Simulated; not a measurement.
# Optical spectrum of MgTe, level by level, part 2 of 2

Settings are changed, step by step, from a base run on MgTe.

DFT, PBE, plane-wave PAW, default files, scalar-relativistic, independent-particle optical response without local fields.

So far, electronic dielectric constant ε∞, mean over x, y and z (by symmetry where fewer were run): step 2 (spectrum) 6.05.

In doubt: masses and optical values from hybrid runs of this build are listed as unsure, which bears on optical spectra.

## 6. Spin-orbit coupling

Spin-orbit coupling splits p, d and f bands, most on heavy atoms, and doubles the states to solve for.

This step: DFT, PBE, plane-wave PAW, default files, with spin-orbit coupling, independent-particle optical response without local fields.

The input, input.yaml:

```yaml
crystal:
  lattice:
    - [0.0, 3.2319988239, 3.2319988239]
    - [3.2319988239, 0.0, 3.2319988239]
    - [3.2319988239, 3.2319988239, 0.0]
  atoms:
    - { symbol: Te, position: [0.25, 0.25, 0.25] }
    - { symbol: Mg, position: [0.0, 0.0, 0.0] }
kpoints:
  mp_grid: { grid: [6, 6, 6] }
scf:
  occupations: { method: fixed }
hamiltonian:
  xc: pbe
  pseudopotentials: { kind: paw_fr }
magnetization:
  noncollinear: true
  spin_orbit: true
output:
  optics:
    e_range: [0, 20]
    de: 0.05
    sigma: 0.1
    nscf_kmesh: { grid: [8, 8, 8] }
    bands: { spectra_wanted_up_to: 20 }
```

Started as:

```bash
$ dft run input.yaml --threads 4 --pin off --max-ram 8192MiB --backend cpu --events-out ev --progress --plain --runs-dir out
```

Numbers of over 12 decimals in the logs are rounded to 6 here.

What it wrote:

```text
[...]
Crystal: 2 atoms, lattice volume = 67.522 Å³
Basis set: ecut = 420 eV, 1363 PW (Γ)
Bands: 34, of which v1, the nominal top of the filled ones, is band 26 counted from 1 (25 counted from 0)
[...]
k-points: 16 of 216 (time reversal used)
[...]
SCF 1 converged in 9 iterations: F = -8908.263894 eV  dr2 = 1.51e-12
[...]
SCF converged after 9 iterations
Magnetization: |M| = 0.0000 μB,  M = (+0.0000, +0.0000, +0.0000) μB
[...]
Free energy (F): -8908.263894 eV
[...]
Fermi energy:    4.567012 eV
[...]
(head of the table of spectra)
# eps_inf(xx yy zz) = 6.094725 6.094725 6.094725
# eps_inf_bands = all
# eps_inf_summed_bands(xx yy zz) = 6.056940 6.056940 6.056940
# eps_inf_completed(xx yy zz) = 6.094725 6.094725 6.094725
# k_sum = mesh_cells
# eps2_relative_error = 0.0013
# eps_inf_relative_error = 0.0037
# f_sum_n_eff(xx yy zz) = 14.341765 14.341765 14.341765 of n_electrons = 26.000000
# f_sum_n_eff_momentum_only(xx yy zz) = 8.161883 8.161883 8.161883
# n_bands = 87
# n_bands_set_by = photon_energy
# valid_up_to_ev = 28.222659
# evaluated_top_ev = 107.350000
# all_electron_strengths = true
# band_completion = completed
# lanczos_steps = 6
# wanted_up_to_ev = 20.000000
# change_inside_cells = 0.0004 (estimated)
```

The job ended after 47 s (4 threads of Intel Xeon Platinum 8259CL at 2.50GHz (Skylake/Cascade Lake), shared host; peak memory 1.6 GiB).

This step gave:

* electronic dielectric constant ε∞, mean over x, y and z (by symmetry where fewer were run): 6.095
* absorption onset, first axis (α over 10⁴ cm⁻¹, or the direct gap if that lies higher): 2.224 eV
* main peak of Im epsilon, first axis: 4.550 eV
* centre of weight of the strongest loss peak in the window: 13.83 eV
* photocurrent from vertical transitions in a film 500 nm thick on a perfect mirror (two passes), AM1.5G, no front reflection, all carriers collected: 9.975 mA/cm²
* least direct gap on the mesh: 2.157 eV
* bands summed: 87
* spectra valid up to: 28.22 eV
* electrons in the f-sum: 14.34

The Im ε has structure finer than the step of the table below, so its rows give means over 0.5 eV, whole bins alone (the curve runs from 0 to 20 eV). Peaks (eV: height): base run 4.60: 21.7, 6.05: 10.0; spin-orbit coupling 4.55: 20.2, 5.60: 10.3, 6.20: 10.4.

The runs together. Im ε against photon energy; means over each step:

```
photon energy (eV)  base run  spin-orbit coupling
               1.5         0                    0
               2.0    9.0e-5               0.0512
               2.5     0.359                0.583
               3.0      1.07                 1.10
               3.5      2.97                 3.84
               4.0      8.00                 7.64
               4.5      16.7                 16.6
               5.0      11.4                 10.8
               5.5      7.46                 8.30
               6.0      9.36                 8.03
               6.5      6.85                 6.94
               7.0      4.14                 4.29
               7.5      2.99                 3.06
               8.0      2.47                 2.49
               8.5      1.96                 1.91
               9.0      1.36                 1.41
               9.5      1.03                 1.06
              10.0     0.895                0.887
              10.5     0.615                0.646
              11.0     0.482                0.494
              11.5     0.434                0.442
              12.0     0.438                0.434
              12.5     0.424                0.434
              13.0     0.417                0.413
              13.5     0.377                0.375
              14.0     0.345                0.342
              14.5     0.445                0.448
              15.0     0.323                0.332
              15.5     0.257                0.261
              16.0     0.228                0.230
              16.5     0.216                0.220
              17.0     0.187                0.191
              17.5     0.169                0.170
              18.0     0.156                0.156
              18.5     0.134                0.138
              19.0     0.118                0.123
              19.5     0.119                0.120
```

ε∞ goes from 6.05 to 6.09, the least direct gap goes from 2.42 to 2.16 eV, the onset goes from 2.45 to 2.22 eV and the main peak goes from 4.62 to 4.55 eV, at 5.3 times the base run's time.

## 7. Cost and result

Times are for 4 threads of Intel Xeon Platinum 8259CL at 2.50GHz (Skylake/Cascade Lake), shared host. The runs compared:

```
no.                                                        run  electronic dielectric constant ε∞, mean over x, y and z (by symmetry where fewer were run)  least direct gap on the mesh (eV)     time  memory (GiB)
  1                                                   spectrum                                                                                       6.053                              2.420    8.8 s          0.93
  2  base functional on a coarse mesh, 6×6×6 (k not converged)                                                                                       6.165                              2.419    1.9 s          0.54
  3                             hybrid HSE06 (k not converged)                                                                                       5.007                              3.274  4.8 min           1.5
  4                                             functional LDA                                                                                       6.342                              2.182    8.7 s          0.92
  5                                        spin-orbit coupling                                                                                       6.095                              2.157     47 s           1.6
```

## 8. Outcome

| Quantity | Value |
| --- | --- |
| electronic dielectric constant ε∞, mean over x, y and z (by symmetry where fewer were run) (independent particles) | 6.05 |
| absorption onset, first axis (α over 10⁴ cm⁻¹, or the direct gap if that lies higher) | 2.45 eV |
| main peak of Im epsilon, first axis | 4.62 eV |
| centre of weight of the strongest loss peak in the window, first axis | 13.8 eV |
| photocurrent from vertical transitions in a film 500 nm thick on a perfect mirror (two passes), AM1.5G, no front reflection, all carriers collected | 6.63 mA/cm² |

In words: ε∞ moves most in “hybrid HSE06, against base functional on a coarse mesh, 6×6×6” (-19 %) and “functional LDA” (+5 %). It changes by under 1 % in “spin-orbit coupling”. The absorption coefficient passes 10⁴ cm⁻¹ at 2.45 eV, inside the visible range. Across the runs of step 7 the electronic dielectric constant ε∞, mean over x, y and z (by symmetry where fewer were run) runs from 5.01 (hybrid HSE06 (k not converged)) to 6.34 (functional LDA), while the wall time spans a factor of 155. Excitons and phonon-assisted transitions are missing, and so are local fields; PBE gaps are as a rule too small, which pulls the onset down and ε∞ up. In the base run ε includes the program's bounded estimate of what the bands above those summed add. Spin-orbit coupling is left out of the base run although heavy atoms are present.

[Logs are printed without paths, hosts, clocks, repeated set-up lines and the standing remarks that a program may print on its own settings, such as how far it seeks lower states.]

[Hosts, paths, dates, database ids (printed as entryN), source tags and the programs' standing remarks are cut or masked in the printed files.]
